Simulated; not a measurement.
# In2Si2O7 (C2/m): the host for defect calculations, part 3 of 3

Before any defect goes in: In2Si2O7 (C2/m) at rest, and how it screens a charge.

Plane-wave PAW DFT, PBEsol; relaxation of the host's cell and atoms; PAW set soft_1 (the session's first sound run).

So far. Step 3 (Dielectric tensors of the host): The principal values of the electronic dielectric tensor are 3.35, 3.50 and 3.70. The principal values of the static dielectric tensor are 8.22, 8.85 and 11.46.

**5. Defect free supercell relaxed from displaced atoms**

This step: plane-wave PAW DFT, PBEsol; relaxation of the defect-free supercell from random displacements, a test of the host's stability; PAW set soft_1.

Input file pristine.rattled/input.yaml:

```yaml
crystal:
  lattice:
    - [-1.0396428963, 8.6511673344, 4.6086642328]
    - [5.5928131146, 0.0, 4.6157465657]
    - [6.632456011, 8.6511673344, 0.0070823329]
  atoms:
    - { symbol: In, position: [0.3462119362, 0.6537880638, 0.3462119362] }
    - { symbol: In, position: [0.3462119362, 0.6537880638, 0.8462119362] }
    - { symbol: In, position: [0.8462119362, 0.1537880638, 0.3462119362] }
    - { symbol: In, position: [0.8462119362, 0.1537880638, 0.8462119362] }
    - { symbol: In, position: [0.1537880638, 0.8462119362, 0.1537880638] }
    - { symbol: In, position: [0.1537880638, 0.8462119362, 0.6537880638] }
    - { symbol: In, position: [0.6537880638, 0.3462119362, 0.1537880638] }
    - { symbol: In, position: [0.6537880638, 0.3462119362, 0.6537880638] }
    - { symbol: Si, position: [0.0939780633, 0.3157750578, 0.4060219367] }
    - { symbol: Si, position: [0.0939780633, 0.3157750578, 0.9060219367] }
    - { symbol: Si, position: [0.5939780633, 0.8157750578, 0.4060219367] }
    - { symbol: Si, position: [0.5939780633, 0.8157750578, 0.9060219367] }
    - { symbol: Si, position: [0.4060219367, 0.1842249422, 0.0939780633] }
    - { symbol: Si, position: [0.4060219367, 0.1842249422, 0.5939780633] }
    - { symbol: Si, position: [0.9060219367, 0.6842249422, 0.0939780633] }
    - { symbol: Si, position: [0.9060219367, 0.6842249422, 0.5939780633] }
    - { symbol: O, position: [0.4302205372, 0.3511800238, 0.41299829] }
    - { symbol: O, position: [0.4302205372, 0.3511800238, 0.91299829] }
    - { symbol: O, position: [0.9302205372, 0.8511800238, 0.41299829] }
    - { symbol: O, position: [0.9302205372, 0.8511800238, 0.91299829] }
    - { symbol: O, position: [0.41299829, 0.805601149, 0.4302205372] }
    - { symbol: O, position: [0.41299829, 0.805601149, 0.9302205372] }
    - { symbol: O, position: [0.91299829, 0.305601149, 0.4302205372] }
    - { symbol: O, position: [0.91299829, 0.305601149, 0.9302205372] }
    - { symbol: O, position: [0.0697794628, 0.1488199762, 0.08700171] }
    - { symbol: O, position: [0.0697794628, 0.1488199762, 0.58700171] }
    - { symbol: O, position: [0.5697794628, 0.6488199762, 0.08700171] }
    - { symbol: O, position: [0.5697794628, 0.6488199762, 0.58700171] }
    - { symbol: O, position: [0.08700171, 0.694398851, 0.0697794628] }
    - { symbol: O, position: [0.08700171, 0.694398851, 0.5697794628] }
    - { symbol: O, position: [0.58700171, 0.194398851, 0.0697794628] }
    - { symbol: O, position: [0.58700171, 0.194398851, 0.5697794628] }
    - { symbol: O, position: [0.25, 0.25, 0.25] }
    - { symbol: O, position: [0.25, 0.25, 0.75] }
    - { symbol: O, position: [0.75, 0.75, 0.25] }
    - { symbol: O, position: [0.75, 0.75, 0.75] }
    - { symbol: O, position: [0.3372671049, 0.9451536854, 0.1627328951] }
    - { symbol: O, position: [0.3372671049, 0.9451536854, 0.6627328951] }
    - { symbol: O, position: [0.8372671049, 0.4451536854, 0.1627328951] }
    - { symbol: O, position: [0.8372671049, 0.4451536854, 0.6627328951] }
    - { symbol: O, position: [0.1627328951, 0.5548463146, 0.3372671049] }
    - { symbol: O, position: [0.1627328951, 0.5548463146, 0.8372671049] }
    - { symbol: O, position: [0.6627328951, 0.0548463146, 0.3372671049] }
    - { symbol: O, position: [0.6627328951, 0.0548463146, 0.8372671049] }
basis:
  ecutwfc: 420
  xc_grid: 2
hamiltonian:
  xc: pbesol
  pseudopotentials: { kind: paw, paw: { folder: soft_1 }, xc_functional: pbe }
kpoints:
  mp_grid: { grid: [1, 1, 1] }
scf:
  occupations: { method: fermi_dirac, width: 0.01 }
  max_iter: 100
  lower_state_search: "off"
output:
  forces: true
relax:
  f_tol: 0.015
  max_steps: 120
  random_displacement: { amplitude: 0.06, seed: 4392 }
checkpoint:
  write: "../pristine.rattled.run"
  compress: false
  write_wavefunctions: false
  write_every: 100000
```

The run is started by

```bash
dft run input.yaml --threads 4 --pin off --max-ram 17899MiB --backend cpu --events-out ev --progress --plain --runs-dir out
```

Numbers of over 12 decimals in the logs are rounded to 6 here.

The log of the run:

```text
[...]
Crystal: 44 atoms, lattice volume = 529.004 Å³
Basis set: ecut = 420 eV, 10349 PW (Γ), exchange–correlation on 144×100×150 points (8 copies of the dense FFT grid, shifted against one another)
Bands: 196, of which v1, the nominal top of the filled ones, is band 152 counted from 1 (151 counted from 0)
Symmetry: 1 space group operations
k-points: 1
[...]
SCF iter   1: F=—  HF=-64918.955168 eV  |F-HF|=—  |Δ(HF+E_count)|=         —  Δρ=9.06e-2  dr2=4.00e1  ethr=3.10e-3  ⟨swp⟩=6.0  Hψ=848  notcnv=0  defer=11
[...]
SCF iter   8: F=-64907.197185 eV  HF=-64907.197185 eV  |F-HF|=1.80e-7  |Δ(HF+E_count)|=   9.73e-6  Δρ=1.79e-5  dr2=1.12e-6  ethr=1.85e-9  ⟨swp⟩=4.0  Hψ=656  notcnv=0
SCF 1 converged in 8 iterations: F = -64907.197185 eV  dr2 = 1.12e-6
[...]
relax step   1: F+E_penalty+E_count = -64907.19718489 eV  Δ(F+E_penalty+E_count) = +0.000e0 eV  max|allowed force component| = 4.013e0 eV/Å  Δτ_max = 0.0000 Å  (8 SCF iters, dr2 threshold 5.63e-6 eV, accepted)
[...]
relax step   2: F+E_penalty+E_count = -64908.71385841 eV  Δ(F+E_penalty+E_count) = -1.517e0 eV  max|allowed force component| = 2.371e0 eV/Å  Δτ_max = 0.0850 Å  (7 SCF iters, dr2 threshold 1.00e-4 eV, accepted)
relax step   3: F+E_penalty+E_count = -64909.37644906 eV  Δ(F+E_penalty+E_count) = -6.626e-1 eV  max|allowed force component| = 9.678e-2 eV/Å  Δτ_max = 0.0618 Å  (6 SCF iters, dr2 threshold 1.00e-4 eV, accepted)
relax step   4: F+E_penalty+E_count = -64909.38341738 eV  Δ(F+E_penalty+E_count) = -6.968e-3 eV  max|allowed force component| = 7.107e-3 eV/Å  Δτ_max = 0.0300 Å  (7 SCF iters, dr2 threshold 5.85e-7 eV, accepted)
[...]
SCF iter   2: F=-64909.383417 eV  HF=-64909.383417 eV  |F-HF|=2.34e-8  |Δ(HF+E_count)|=   7.31e-5  Δρ=1.81e-6  dr2=2.15e-8  ethr=1.81e-11  ⟨swp⟩=4.0  Hψ=569  notcnv=0
SCF 5 converged in 2 iterations: F = -64909.383417 eV  dr2 = 2.15e-8
relax step   5: F+E_penalty+E_count = -64909.38341739 eV  Δ(F+E_penalty+E_count) = -1.061e-8 eV  max|allowed force component| = 7.097e-3 eV/Å  Δτ_max = 0.0000 Å  (2 SCF iters, accepted)
SCF converged after 2 iterations
Free energy (F): -64909.383417 eV
[...]
Internal energy: -64909.383417 eV  (E = F + TS)
E sigma→0 (E₀):  -64909.383417 eV
Fermi energy:    7.708447 eV
[...]
--- Forces (eV/Å), atoms counted from 1 ---
  atom   1  In     0.00029120    -0.00015205     0.00126001
  atom   2  In     0.00182755     0.00039254     0.00156441
  atom   3  In    -0.00163628     0.00058096     0.00082253
  atom   4  In     0.00089687     0.00113901    -0.00033250
  atom   5  In    -0.00014971    -0.00034676     0.00001371
  atom   6  In    -0.00012886    -0.00140470    -0.00170471
  atom   7  In     0.00170431     0.00021422     0.00119287
  atom   8  In     0.00068310    -0.00020714     0.00035687
  atom   9  Si    -0.00293113     0.00037651     0.00155043
  atom  10  Si     0.00017280    -0.00103493    -0.00709681
  atom  11  Si    -0.00163810    -0.00180760    -0.00214464
  atom  12  Si    -0.00269477     0.00611203    -0.00452663
  atom  13  Si     0.00335502     0.00095376     0.00118498
  atom  14  Si     0.00279800     0.00051557     0.00369767
  atom  15  Si    -0.00153863     0.00156794     0.00571576
  atom  16  Si     0.00390037    -0.00304803     0.00499675
  atom  17  O     -0.00035848    -0.00047563    -0.00087527
  atom  18  O     -0.00371589    -0.00106844     0.00017369
  atom  19  O     -0.00267141    -0.00008193    -0.00243993
  atom  20  O     -0.00318032    -0.00193500    -0.00037675
  atom  21  O      0.00327345    -0.00035946     0.00164263
  atom  22  O      0.00133409    -0.00131758     0.00164507
  atom  23  O      0.00064279    -0.00045586     0.00218136
  atom  24  O      0.00056951    -0.00082928    -0.00059850
  atom  25  O      0.00077859     0.00099423     0.00141992
  atom  26  O      0.00274521     0.00145842    -0.00082454
  atom  27  O      0.00278305    -0.00013204     0.00243828
  atom  28  O      0.00028103     0.00095377    -0.00058704
  atom  29  O     -0.00088650    -0.00271722    -0.00102976
  atom  30  O     -0.00324438     0.00082821    -0.00147048
  atom  31  O     -0.00028704     0.00127805    -0.00120065
  atom  32  O     -0.00188007     0.00268907    -0.00133436
  atom  33  O     -0.00089013     0.00073793     0.00041841
  atom  34  O     -0.00164464     0.00039781     0.00142082
  atom  35  O      0.00122757    -0.00378378    -0.00267693
  atom  36  O     -0.00039902    -0.00210497    -0.00123992
  atom  37  O     -0.00559383     0.00116234     0.00092160
  atom  38  O      0.00045873     0.00112331     0.00005787
  atom  39  O     -0.00129340     0.00040921    -0.00318589
  atom  40  O     -0.00265943    -0.00024529    -0.00136008
  atom  41  O      0.00348565    -0.00010311    -0.00094733
  atom  42  O      0.00139961     0.00220422     0.00042932
  atom  43  O      0.00309756    -0.00020737    -0.00104249
  atom  44  O      0.00171754    -0.00226156     0.00188530
  max |Σ_I F_I| component: 9.35e-6 eV/Å
--- Relaxed structure (5 steps of the walk, 5 accepted, 0 SCFs on fresh bases) ---
  F+E_penalty+E_count = -64909.38341739 eV   max|allowed force component| = 7.097e-3 eV/Å
  atoms:
    - { symbol: In, position: [0.346064, 0.652684, 0.346421] }
    - { symbol: In, position: [0.346056, 0.652691, 0.846454] }
    - { symbol: In, position: [0.846027, 0.152790, 0.346434] }
    - { symbol: In, position: [0.846077, 0.152766, 0.846418] }
    - { symbol: In, position: [0.153823, 0.844955, 0.154234] }
    - { symbol: In, position: [0.153918, 0.844972, 0.654176] }
    - { symbol: In, position: [0.653869, 0.344959, 0.154170] }
    - { symbol: In, position: [0.653817, 0.344957, 0.654261] }
    - { symbol: Si, position: [0.093708, 0.314233, 0.406547] }
    - { symbol: Si, position: [0.093768, 0.314293, 0.906461] }
    - { symbol: Si, position: [0.593852, 0.814231, 0.406550] }
    - { symbol: Si, position: [0.593784, 0.814306, 0.906483] }
    - { symbol: Si, position: [0.406092, 0.183400, 0.094171] }
    - { symbol: Si, position: [0.406110, 0.183419, 0.594105] }
    - { symbol: Si, position: [0.906207, 0.683415, 0.094184] }
    - { symbol: Si, position: [0.906200, 0.683463, 0.594130] }
    - { symbol: O, position: [0.430239, 0.350670, 0.413408] }
    - { symbol: O, position: [0.430184, 0.350686, 0.913504] }
    - { symbol: O, position: [0.930288, 0.850824, 0.413462] }
    - { symbol: O, position: [0.930308, 0.850823, 0.913534] }
    - { symbol: O, position: [0.413252, 0.803347, 0.430571] }
    - { symbol: O, position: [0.413136, 0.803562, 0.930566] }
    - { symbol: O, position: [0.912982, 0.303464, 0.430742] }
    - { symbol: O, position: [0.913060, 0.303667, 0.930578] }
    - { symbol: O, position: [0.069616, 0.146958, 0.087162] }
    - { symbol: O, position: [0.069649, 0.146931, 0.587199] }
    - { symbol: O, position: [0.569632, 0.646941, 0.087187] }
    - { symbol: O, position: [0.569694, 0.647025, 0.587275] }
    - { symbol: O, position: [0.086952, 0.693977, 0.070038] }
    - { symbol: O, position: [0.086909, 0.694202, 0.569976] }
    - { symbol: O, position: [0.586784, 0.194152, 0.070036] }
    - { symbol: O, position: [0.586761, 0.194313, 0.569993] }
    - { symbol: O, position: [0.249870, 0.248843, 0.250338] }
    - { symbol: O, position: [0.249811, 0.248751, 0.750315] }
    - { symbol: O, position: [0.750277, 0.748744, 0.250489] }
    - { symbol: O, position: [0.750128, 0.748965, 0.750303] }
    - { symbol: O, position: [0.338346, 0.944425, 0.161916] }
    - { symbol: O, position: [0.338549, 0.944406, 0.661719] }
    - { symbol: O, position: [0.838492, 0.444510, 0.161769] }
    - { symbol: O, position: [0.838452, 0.444502, 0.661845] }
    - { symbol: O, position: [0.161418, 0.553217, 0.338841] }
    - { symbol: O, position: [0.161494, 0.553260, 0.838745] }
    - { symbol: O, position: [0.661491, 0.053281, 0.338787] }
    - { symbol: O, position: [0.661384, 0.053266, 0.838924] }
```

Elapsed: 11 s, on 4 threads of Arm Neoverse V1, shared host; peak memory 0.69 GiB; 42 s of CPU time.

Relaxation path:

```csv
step,energy less that of the first step (eV),largest force component (eV/Å)
1,0.0000,4.0130
2,-1.5167,2.3710
3,-2.1793,0.0968
4,-2.1862,0.0071
5,-2.1862,0.0071
```

The atoms that moved most (Å, from the sites as typed, ahead of the random displacement, the mean shift of all atoms taken out):

```csv
atom,dx,dy,dz,length
O38,-0.008,0.000,0.008,0.011
O44,0.008,0.000,-0.008,0.011
O39,-0.007,0.000,0.008,0.011
O41,0.007,0.000,-0.008,0.011
O40,-0.007,0.000,0.008,0.010
O43,0.007,0.000,-0.007,0.010
O42,0.006,0.000,-0.008,0.010
O37,-0.006,0.000,0.007,0.010
```

The relaxation ends 50 meV an atom lower than the displaced start, with a largest force component of 0.0071 eV/Å.

**6. Host on a dense mesh**

This step: plane-wave PAW DFT, PBEsol; single point of the defect-free host, a test of the k-point sampling; PAW set soft_1.

System of this step: In2Si2O7 (C2/m). The structure is monoclinic, space group C2/m (No. 12). Conventional cell: a = 6.632 Å, b = 8.651 Å, c = 4.724 Å, α = 90.00°, β = 102.65°, γ = 90.00°. In has 6 O at 2.12 to 2.24 Å nearest. Nearest to Si lie 4 O at 1.62 to 1.64 Å. O has 1 Si at 1.64 Å and 2 In at 2.12 to 2.24 Å nearest. Nearest to O lie 2 Si at 1.62 Å. Nearest to O lie 1 Si at 1.63 Å and 2 In at 2.16 Å. Farther neighbours and most contacts between anions are not listed.

Input file dense/input.yaml:

```yaml
crystal:
  lattice:
    - [3.3162280055, -4.3255836672, 0.0035411664]
    - [3.3162280055, 4.3255836672, 0.0035411664]
    - [-1.0396428963, 0.0, 4.6086642328]
  atoms:
    - { symbol: In, position: [0.3075761275, 0.6924238725, 0.0] }
    - { symbol: In, position: [0.6924238725, 0.3075761275, 0.0] }
    - { symbol: Si, position: [0.2217969945, 0.2217969945, 0.4097531211] }
    - { symbol: Si, position: [0.7782030055, 0.7782030055, 0.5902468789] }
    - { symbol: O, position: [0.9209594865, 0.607397141, 0.781400561] }
    - { symbol: O, position: [0.392602859, 0.0790405135, 0.218599439] }
    - { symbol: O, position: [0.0790405135, 0.392602859, 0.218599439] }
    - { symbol: O, position: [0.607397141, 0.9209594865, 0.781400561] }
    - { symbol: O, position: [0.0, 0.0, 0.5] }
    - { symbol: O, position: [0.6078865805, 0.6078865805, 0.2824207903] }
    - { symbol: O, position: [0.3921134195, 0.3921134195, 0.7175792097] }
basis:
  ecutwfc: 420
  xc_grid: 2
hamiltonian:
  xc: pbesol
  pseudopotentials: { kind: paw, paw: { folder: soft_1 }, xc_functional: pbe }
kpoints:
  mp_grid: { grid: [6, 6, 6] }
scf:
  occupations: { method: fermi_dirac, width: 0.01 }
  max_iter: 100
  lower_state_search: "off"
checkpoint:
  write: "../dense.run"
  compress: false
  write_wavefunctions: false
  write_every: 100000
```

The log of the run:

```text
[...]
Crystal: 11 atoms, lattice volume = 132.251 Å³
Basis set: ecut = 420 eV, 2579 PW (Γ), exchange–correlation on 80×80×64 points (8 copies of the dense FFT grid, shifted against one another)
Bands: 49, of which v1, the nominal top of the filled ones, is band 38 counted from 1 (37 counted from 0)
Symmetry: 4 space group operations
[...]
k-points: 68 of 216
[...]
SCF iter   1: F=—  HF=-16230.273815 eV  |F-HF|=—  |Δ(HF+E_count)|=         —  Δρ=8.90e-2  dr2=9.70e0  ethr=3.10e-3  ⟨swp⟩=6.2  Hψ=14755  notcnv=0  defer=22
[...]
SCF iter  10: F=-16227.419849 eV  HF=-16227.419849 eV  |F-HF|=2.25e-8  |Δ(HF+E_count)|=   3.86e-7  Δρ=4.26e-6  dr2=1.80e-8  ethr=1.32e-10  ⟨swp⟩=3.0  Hψ=7364  notcnv=0
SCF 1 converged in 10 iterations: F = -16227.419849 eV  dr2 = 1.80e-8
[...]
SCF converged after 10 iterations
Free energy (F): -16227.419849 eV
[...]
Internal energy: -16227.419849 eV  (E = F + TS)
E sigma→0 (E₀):  -16227.419849 eV
Fermi energy:    7.708824 eV
[...]
```

The job ended after 7.3 s (4 threads; peak memory 0.64 GiB; 28 s of CPU time).

**7. Defect free supercell at the zone centre**

The supercell is run at the zone centre, to see how far that sampling misses the dense mesh.

System of this step: In2Si2O7 (C2/m). The cell holds 44 atoms: 8 In, 8 Si and 28 O. Its edges and angles: a = 9.857 Å, b = 7.252 Å, c = 10.901 Å, α = 62.0°, β = 50.8°, γ = 77.5°.

pristine.sampling_gamma/input.yaml, as its differences from pristine.rattled/input.yaml of step 5:

```diff
@@ -62,10 +62,4 @@
   lower_state_search: "off"
-output:
-  forces: true
-relax:
-  f_tol: 0.015
-  max_steps: 120
-  random_displacement: { amplitude: 0.06, seed: 4392 }
 checkpoint:
-  write: "../pristine.rattled.run"
+  write: "../pristine.sampling_gamma.run"
   compress: false
```

The log of the run:

```text
[...]
Crystal: 44 atoms, lattice volume = 529.004 Å³
Basis set: ecut = 420 eV, 10349 PW (Γ), exchange–correlation on 144×100×150 points (8 copies of the dense FFT grid, shifted against one another)
Bands: 196, of which v1, the nominal top of the filled ones, is band 152 counted from 1 (151 counted from 0)
Symmetry: 16 space group operations
[...]
k-points: 1
[...]
SCF iter   1: F=—  HF=-64920.829728 eV  |F-HF|=—  |Δ(HF+E_count)|=         —  Δρ=8.92e-2  dr2=3.90e1  ethr=3.10e-3  ⟨swp⟩=5.0  Hψ=790  notcnv=0  defer=24
[...]
SCF iter   9: F=-64909.378137 eV  HF=-64909.378137 eV  |F-HF|=6.85e-8  |Δ(HF+E_count)|=   7.27e-7  Δρ=2.84e-6  dr2=4.64e-8  ethr=3.29e-11  ⟨swp⟩=4.0  Hψ=487  notcnv=0
SCF 1 converged in 9 iterations: F = -64909.378137 eV  dr2 = 4.64e-8
[...]
SCF converged after 9 iterations
Free energy (F): -64909.378137 eV
[...]
Internal energy: -64909.378137 eV  (E = F + TS)
E sigma→0 (E₀):  -64909.378137 eV
Fermi energy:    7.703455 eV
[...]
```

Run time: 2.5 s. Hardware: 4 threads; peak memory 0.68 GiB.

**8. What came out**

```
primitive cell vectors, lengths                                      : 5.451, 5.451, 4.724 Å
electronic dielectric constant                                       : principal values (3.35, 3.50, 3.70)
static dielectric constant                                           : principal values (8.22, 8.85, 11.46)
gap on the k-mesh of the response run (PBEsol)                       : 2.87 eV
supercell relaxed in its symmetry less the displaced and relaxed one : 0.000 eV
energy an atom at the zone centre alone less that on the dense mesh  : 0.007 eV
```

In words: Step 5: The energy fell by 2.186 eV from the randomly displaced start; against the sites as typed, O38 ends farthest off, by 0.01 Å, once the mean shift is taken out. The displaced cell ends within 0.01 eV of the symmetric one relaxed in its symmetry, so no lower structure shows in this supercell. The k-mesh can miss the band edges, so this gap is an upper bound at this level. All at zero temperature.

[Logs are printed without paths, hosts, clocks, repeated set-up lines and the standing remarks that a program may print on its own settings, such as how far it seeks lower states.]

[Hosts, paths, dates, database ids (printed as entryN), source tags and the programs' standing remarks are cut or masked in the printed files.]

[Runs of the host that timed out are not shown.]

[For some hosts the program warned that the k-mesh of the response run may be too coarse for force constants and the static dielectric constant; such warnings are not always shown.]
